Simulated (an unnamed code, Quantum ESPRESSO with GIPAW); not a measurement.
# B2O3: what the 11B spectrum says of the structure

A crystal of composition B2O3 (one database entry, not always the ambient form) has the 11B spectrum and parameters below, calculated by GIPAW (PBEsol; quadrupolar values from a field gradient by the unnamed code; shifts against BF3.Et2O, scatter of the reference line 2 ppm; spans on the shift scale).

Simulated spectrum: 11B fast MAS, 7.05 T (96.3 MHz), central transition to second order, lines broadened by 0.5 ppm; rigid lattice, with dipolar and J couplings and satellite transitions left out.

δ (ppm), intensity and a bar:
```
     0.72       0.00 
     0.39       0.00 
     0.07       0.00 
    -0.25       0.01 
    -0.55       0.01 
    -0.88       0.02 #
    -1.20       0.08 ##
    -1.50       0.34 ##########
    -1.83       0.72 ######################
    -2.15       0.97 #############################
    -2.28       1.00 ##############################
    -2.45       0.93 ############################
    -2.78       0.75 ######################
    -3.10       0.66 ####################
    -3.43       0.62 ###################
    -3.72       0.62 ###################
    -4.05       0.65 ###################
    -4.37       0.74 ######################
    -4.67       0.87 ##########################
    -4.70       0.87 ##########################
    -5.00       0.72 #####################
    -5.32       0.42 #############
    -5.62       0.19 ######
    -5.95       0.12 ####
    -6.27       0.10 ###
    -6.60       0.09 ###
    -6.90       0.09 ###
    -7.22       0.08 ##
    -7.54       0.04 #
    -7.84       0.01 
    -8.17       0.00 
    -8.49       0.00 
    -8.79       0.00 
    -9.12       0.00 
    -9.44       0.00 
    -9.74       0.00
```

Most prominent maxima (ppm: height): -2.28: 1.00, -4.70: 0.87.

```tsv
line	δ_iso (ppm)	relative area	span (ppm)	skew	|C_Q| (MHz)	η_Q
A	-0.9	1	23.8	0.76	0.99	0.20
```

Q: What surrounds each B site, and how symmetric is it?

A: η_Q above zero rules out an axis of order three or more.  The structure behind these values (space group Cmc2_1; other structures could give like values):

```tsv
line	surroundings	neighbours	bonds (Å)	site symmetry
A	BO4	4	1.38 to 1.51	1
```

Wall times in the study that this comes from, which may hold more runs than are used here (PBEsol, B2O3, 10 atoms, k-mesh 4×4×4), on shared hosts:

| program | run | cutoff | hardware | wall time |
| --- | --- | --- | --- | --- |
| unnamed code | SCF and fields at the nuclei | 420 eV | 4 threads of Arm Neoverse V1 | 1.7 s |

Each time is that of one step. Some steps read the files of earlier runs, which need not all be listed here.

[Banner, clock, file and message-heading lines were taken out of the pw.x and gipaw.x logs.]

[Logs are printed without paths, hosts, clocks, repeated set-up lines and the standing remarks that a program may print on its own settings, such as how far it seeks lower states.]

[Hosts, paths, dates, database ids (printed as entryN), source tags and the programs' standing remarks are cut or masked in the printed files.]

[This study's Quantum ESPRESSO runs used a patched development version (8.0dev).]
